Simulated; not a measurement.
# Nb_Si (−1) in a 126-atom cell of Si3N4 (P6_3/m), part 2 of 2

Aim: the structure, spin and electronic states of Nb_Si in Si3N4 (P6_3/m) with charge −1. The model is a cell of 126 host atoms with 1 Si taken out and 1 Nb put in.

Plane-wave PAW DFT, PBEsol; relaxation and single points of a defect supercell at fixed charge in a uniform background.

So far: The starting structure; Relaxation, PBEsol.

## 3. Single point

Level of this step: plane-wave PAW DFT, PBEsol; single point of a charged defect supercell on the structure relaxed with PBEsol; PAW set soft_1.

The relaxed structure is kept and the sampling changed to a 2×2×2 shifted mesh. This run also reports how far each state near the gap is spread.

The sampling is now a 2×2×2 shifted mesh.

The input, qm1.point/input.yaml:

```yaml
crystal:
  checkpoint: "../qm1.relax.run"
  host: checkpoint
total_charge: -1
basis:
  ecutwfc: 420
  xc_grid: 2
hamiltonian:
  xc: pbesol
  pseudopotentials: { kind: paw, paw: { folder: soft_1 }, xc_functional: pbe }
kpoints:
  mp_grid: { grid: [2, 2, 2], shift: [0.5, 0.5, 0.5] }
scf:
  occupations: { method: fermi_dirac, width: 0.01 }
  max_iter: 100
output:
  forces: true
  eigenvalues: true
  charged_corrections:
    epsilon: [4.29, 4.29, 4.37]
    static_epsilon: [8.29, 8.29, 8.25]
    defect_position: [0.352834, 0.473222, 0.583333]
  eigenstates: { localisation: true }
  populations: true
  band_densities: [{ bands: [v1, v1] }, { bands: [c1, c1] }]
  write_density: true
  write_potential: true
  volumetric_format: npy
checkpoint:
  read: "../qm1.relax.run"
  write: "../qm1.point.run"
  compress: false
  write_wavefunctions: false
  write_every: 100000
```

Run with:

```console
$ dft run input.yaml --threads 4 --pin off --max-ram 15073MiB --backend cpu --events-out ev --progress --plain --runs-dir out
```

Numbers of over 12 decimals in the logs are rounded to 6 here.

The log of the run:

```text
[...]
crystal.checkpoint: the structure is that of <dir>, a `relax` run, at its step 13: its result, under pbesol at a charge of -1 e; 126 atoms read, 0 with a starting moment; crystal.structure_sha256 for this input is
[...]
Crystal: 126 atoms, lattice volume = 1318.628 Å³
Basis set: ecut = 420 eV, 25805 PW (Γ), exchange–correlation on 180×180×120 points (8 copies of the dense FFT grid, shifted against one another)
Bands: 419, of which v1, the nominal top of the filled ones, is band 293 counted from 1 (292 counted from 0)
Symmetry: 1 space group operations
[...]
k-points: 4 of 8 (time reversal used)
[...]
Stability of the state it starts from, as read at its close in the unpolarized treatment: not read negative (Ritz values of 1 − χ₀K, real part plus size of imaginary part, from 1.2 to 1.6, by its mixing steps under no symmetry)
[...]
iter 1 solved again at ethr=1.57e-7 eV; its pass at ethr=3.10e-3 eV (dr2=9.18e-4 eV) is discarded
[...]
SCF iter   4: F=-64823.991446 eV  HF=-64823.991446 eV  |F-HF|=4.18e-9  |Δ(HF+E_count)|=   3.31e-8  Δρ=2.02e-6  dr2=7.80e-8  ethr=1.71e-11  ⟨swp⟩=14.8  Hψ=12431  notcnv=0
SCF 1 converged in 4 iterations: F = -64823.991446 eV  dr2 = 7.80e-8
[...]
SCF converged after 4 iterations
Free energy (F): -64823.991446 eV
[...]
Internal energy: -64823.991446 eV  (E = F + TS)
E sigma→0 (E₀):  -64823.991446 eV
Fermi energy:    11.355844 eV
[...]
--- Forces (eV/Å), atoms counted from 1 ---
  atom   1  Si    -0.00285323    -0.00187049     0.00104488
  atom   2  Si     0.00296439    -0.00166289     0.00396967
  [... 41 atoms left out ...]
  atom  44  Nb     0.00021115     0.00318419     0.00488800
  [... 4 atoms left out ...]
  atom  49  Si     0.00044082     0.00317924     0.00050758
  [... 12 atoms left out ...]
  atom  62  N     -0.00210566    -0.00631008     0.00349526
  [... 4 atoms left out ...]
  atom  67  N     -0.00345357    -0.00115835    -0.00097947
  [... 3 atoms left out ...]
  atom  71  N     -0.00260304     0.00400209    -0.00707021
  [... 11 atoms left out ...]
  atom  83  N      0.00071292    -0.00150020     0.00105705
  [... 2 atoms left out ...]
  atom  86  Si    -0.00092620    -0.00173898     0.00363118
  [... 4 atoms left out ...]
  atom  91  Si     0.00051649     0.00267868    -0.00123607
  [... 21 atoms left out ...]
  atom 113  N      0.00444388    -0.00180397    -0.00690096
  [... 13 atoms left out ...]
  max |Σ_I F_I| component: 1.14e-4 eV/Å
[...]
F Makov-Payne    = n/a  (the rows are of the electrons' constant alone; dft place-levels tells what screens the charge)
[...]
--- Band table (eV) ---
[...]
[... further k-points left out ...]
--- Löwdin populations: 126 sites ---
  site symbol       q [e]
     0     Si      2.6488
     1     Si      2.6725
  [... 41 atoms left out ...]
    43     Nb     12.1513
  [... 4 atoms left out ...]
    48     Si      2.6642
  [... 12 atoms left out ...]
    61      N      5.8426
  [... 4 atoms left out ...]
    66      N      5.8823
  [... 3 atoms left out ...]
    70      N      5.7967
  [... 11 atoms left out ...]
    82      N      5.8663
  [... 2 atoms left out ...]
    85     Si      2.6726
  [... 4 atoms left out ...]
    90     Si      2.6642
  [... 21 atoms left out ...]
   112      N      5.7971
  [... 13 atoms left out ...]
  spilling = 0.013988 (of n_electrons = 586.000000)
--- Band densities, each state counted as filled ---
  window                                       electrons  max residual (eV)  cut levels
  bands: [v1, v1]                               2.000000             1.2e-9           0
  bands: [c1, c1]                               2.000000             6.2e-5           0
```

The job ended after 3.8 min (4 threads of Arm Neoverse V1, shared host; peak memory 9 GiB; 15 min of CPU time).

Under PBEsol at a 2×2×2 shifted mesh the largest force component on this structure is 0.01 eV/Å.

From eigenstates.tsv, first k-point; energies on the run's zero. The participation number counts the atoms that a state is spread over, of 126; bands count from 0.

```
spin  band  energy (eV)  occupation  participation  largest share on  share
both   287        7.822        2.00           55.2               N35   0.04
both   288        7.877        2.00           36.4              N106   0.08
both   289        7.935        2.00           33.3               N62   0.08
both   290        8.002        2.00           50.5              N119   0.06
both   291        8.049        2.00           42.3               N62   0.06
both   292       11.047        2.00            4.8              Nb44   0.43
both   293       11.664        0.00            3.7              Nb44   0.50
both   294       12.309        0.00            9.8              Nb44   0.28
both   295       12.660        0.00            8.2              Nb44   0.33
both   296       12.793        0.00           85.5              Nb44   0.04
both   297       12.838        0.00           89.4              Nb44   0.04
```

Under PBEsol at the first k-point of a 2×2×2 shifted mesh, the highest filled state is spread over 5 of 126 atoms, and the lowest empty one, 0.62 eV above it, is spread over 4 of 126 atoms.

Löwdin populations of the atoms near the centre, and their excess over far atoms of the same element, which can also hold differences between inequivalent host sites (the log counts sites from 0):

```
atom  distance from the centre (Å)  electrons  excess
Nb44                          0.38     12.151       -
 N67                          1.76      5.882  -0.027
 N62                          1.98      5.843  -0.066
N113                          2.03      5.797  -0.112
 N71                          2.03      5.797  -0.112
 N83                          2.92      5.866  -0.043
Si86                          2.99      2.673   0.024
 Si2                          2.99      2.673   0.024
```

Smooth density of the highest filled band in the ab plane at fractional z = 0.583, through the centre, with atoms of Si and Nb and N within 0.45 Å of it.

Values in Å⁻³, 13 rows by 16 columns, each cell a mean:
```
0.00 0.00 0.00 0.00 0.00 0.00 0.00 0.00 0.00 0.00 0.01 0.00 0.00 0.00 0.00 0.00
0.00 0.00 0.00 0.00 0.00 0.00 0.00 0.00 0.01 0.01 0.00 0.00 0.00 0.00 0.00 0.00
0.00 0.00 0.00 0.00 0.00 0.00 0.00 0.00 0.02 0.01 0.00 0.00 0.00 0.00 0.00 0.00
0.00 0.00 0.00 0.00 0.00 0.00 0.00 0.01 0.05 0.01 0.00 0.00 0.00 0.00 0.00 0.00
0.00 0.00 0.00 0.00 0.00 0.00 0.00 0.03 0.09 0.04 0.00 0.00 0.00 0.00 0.00 0.00
0.00 0.00 0.00 0.00 0.00 0.03 0.06 0.30 0.13 0.02 0.00 0.00 0.00 0.00 0.00 0.00
0.00 0.00 0.01 0.03 0.01 0.15 0.20 0.11 0.01 0.00 0.00 0.00 0.00 0.00 0.00 0.00
0.00 0.00 0.01 0.04 0.06 0.28 0.09 0.03 0.00 0.00 0.00 0.00 0.00 0.00 0.00 0.00
0.00 0.00 0.00 0.00 0.01 0.02 0.01 0.00 0.00 0.00 0.00 0.00 0.00 0.00 0.00 0.00
0.00 0.00 0.00 0.01 0.02 0.02 0.02 0.00 0.00 0.00 0.00 0.00 0.00 0.00 0.00 0.00
0.00 0.00 0.00 0.00 0.00 0.00 0.00 0.00 0.00 0.00 0.00 0.00 0.00 0.00 0.00 0.00
0.00 0.00 0.00 0.00 0.00 0.00 0.00 0.00 0.00 0.00 0.00 0.00 0.00 0.00 0.00 0.00
0.00 0.00 0.00 0.00 0.00 0.00 0.00 0.00 0.00 0.00 0.00 0.00 0.00 0.00 0.00 0.00
```
Columns run along a (13.2 Å), rows up along b (13.2 Å). Atoms in or near the plane, at fractional coordinates: Si at (0.02, 0.81), Nb at (0.39, 0.48), Si at (0.69, 0.14), Si at (0.19, 0.21), Si at (0.53, 0.88), Si at (0.86, 0.55), Si at (0.12, 0.65), Si at (0.45, 0.31), Si at (0.79, 0.98), N at (0.00, 0.67), N at (0.33, 0.31), N at (0.67, 0.00), N at (0.21, 0.46), N at (0.55, 0.12) and more.

Smooth density of the lowest empty band in the ab plane at fractional z = 0.583, through the centre, with atoms of Si and Nb and N within 0.45 Å of it.

Ten steps, logarithmic in the rise over the least value, from '0' (0.00 Å⁻³) to '9' (0.19 Å⁻³), each cell a mean:
```
2222222222222222222222222222222222222
2222222222222222222222222222222222222
2222222222222222222222222222222222222
2222222222222222222222222222222222222
2222222222222222222222222222222222222
2222222222222222222222222222222222222
2222222222222222222222222222222222222
2222222222222222222222222222222222222
2222222222222222222222222222222222222
2222222222222222222222222222222222222
2222222222222220232222222222222222222
2222222222235789843222222222222222222
2222222432348999742223222222222222222
2222223322345554322222222222222222222
2222222222222222222222222222222222222
2222222222222222222222222222222222222
2222222222223222222222222222222222222
2222222222222222222222222222222222222
2222222222222222222222222222222222222
2222222222222222222222222222222222222
2222222222222222222222222222222222222
2222222222222222222222222222222222222
2222222222222222222222222222222222222
2222222222222222222222222222222222222
```
Columns run along a (13.2 Å), rows up along b (13.2 Å). Atoms in or near the plane, at fractional coordinates: Si at (0.02, 0.81), Nb at (0.39, 0.48), Si at (0.69, 0.14), Si at (0.19, 0.21), Si at (0.53, 0.88), Si at (0.86, 0.55), Si at (0.12, 0.65), Si at (0.45, 0.31), Si at (0.79, 0.98), N at (0.00, 0.67), N at (0.33, 0.31), N at (0.67, 0.00), N at (0.21, 0.46), N at (0.55, 0.12) and more.

Valence density in the ab plane at fractional z = 0.583, through the centre, with atoms of Si and Nb and N within 0.45 Å of it. It is the smooth field of the valence electrons, not physical close to the nuclei.

Ten even steps from '0' (0.0 e/Å³) to '9' (4.9 e/Å³), each cell a mean:
```
0000000000000000000000245421000000000
0000000000000000000001111000000000000
0000000000000000000000000000000000000
0000000001210000000011100000000013210
0000000146520000001244200000001367420
0100001465200000002675200000001464210
3310001221000000002431000000001110001
6521000000000000000100000000000000025
5310000000000000000000000000000000146
1000000000000000000000000000000000121
0000000000000023310000000000000000000
0000000122101599610012210000000001100
0000002565215998300256510000000134210
0000013542114642001465200000001466300
0000001100001210001221000000002453100
0000000000025531000000000000000110000
0000000001266521000000000000000000000
0000000001333110000000000000000000000
0000000001100000000000000000000000000
0000000000000000000022110000000001221
0000001232000000001466310000000036641
0000014663100000013563100110000256410
0000025641000000001110012331001221000
0000011100000000000000136742000000000
```
Columns run along a (13.2 Å), rows up along b (13.2 Å). Atoms in or near the plane, at fractional coordinates: Si at (0.02, 0.81), Nb at (0.39, 0.48), Si at (0.69, 0.14), Si at (0.19, 0.21), Si at (0.53, 0.88), Si at (0.86, 0.55), Si at (0.12, 0.65), Si at (0.45, 0.31), Si at (0.79, 0.98), N at (0.00, 0.67), N at (0.33, 0.31), N at (0.67, 0.00), N at (0.21, 0.46), N at (0.55, 0.12) and more.

## 4. Results

```json
{
 "charge": "−1",
 "total moment": "none, the run has no spin polarisation",
 "energy over the lowest state of this charge, uncorrected": "0.12 eV",
 "energy gained in the first finished relaxation of this state as set up": "9.06 eV, from the randomly displaced start",
 "largest displacement from the ideal sites": "0.39 Å",
 "neighbours of Nb44": "N 1.92, N 1.92, N 2.00, N 2.13, N 2.58, Si 2.82, Si 2.82 Å",
 "correction by place-levels, image charge and alignment (PBEsol)": "0.03 eV",
 "move of Nb44 off its site": "0.39 Å",
 "highest filled state at the first k-point": "spread over 5 of 126 atoms",
 "lowest empty state at the first k-point": "0.62 eV above it, spread over 4 of 126 atoms"
}
```

At charge −1 the cell relaxes by 9.06 eV from its start (a figure that depends in part on that start) in its first finished relaxation; after the last one (PBEsol) atoms stand up to 0.39 Å from the ideal sites; at the first k-point the highest filled state is spread over 5 of 126 atoms and the lowest empty one lies 0.62 eV above it. place-levels (PBEsol) holds charge −1 at 2 μB (lowest) and 0 μB (0.12 eV over the lowest), and puts (0/−1) at 3.09 eV above the valence top, with a gap of 4.19 eV. Another run of this charge, with another spin or start, lies 0.12 eV lower under PBEsol at a 2×2×2 shifted mesh, a margin that sampling or further relaxation can turn. The energy fell by 9.061 eV from the randomly displaced start; against the sites as typed, Nb44 ends farthest off, by 0.39 Å, once the mean shift is taken out. Limits: the images are only 8.7 Å apart; PBEsol makes the gap too small and tends to spread out bound carriers.

[Logs are printed without paths, hosts, clocks, repeated set-up lines and the standing remarks that a program may print on its own settings, such as how far it seeks lower states.]

[Hosts, paths, dates, database ids (printed as entryN), source tags and the programs' standing remarks are cut or masked in the printed files.]

[A defect's name tells the site on which it was built; relaxed atoms can leave that site.]

[For some hosts the program warned that the k-mesh of the response run may be too coarse for force constants and the static dielectric constant; such warnings are not shown here.]
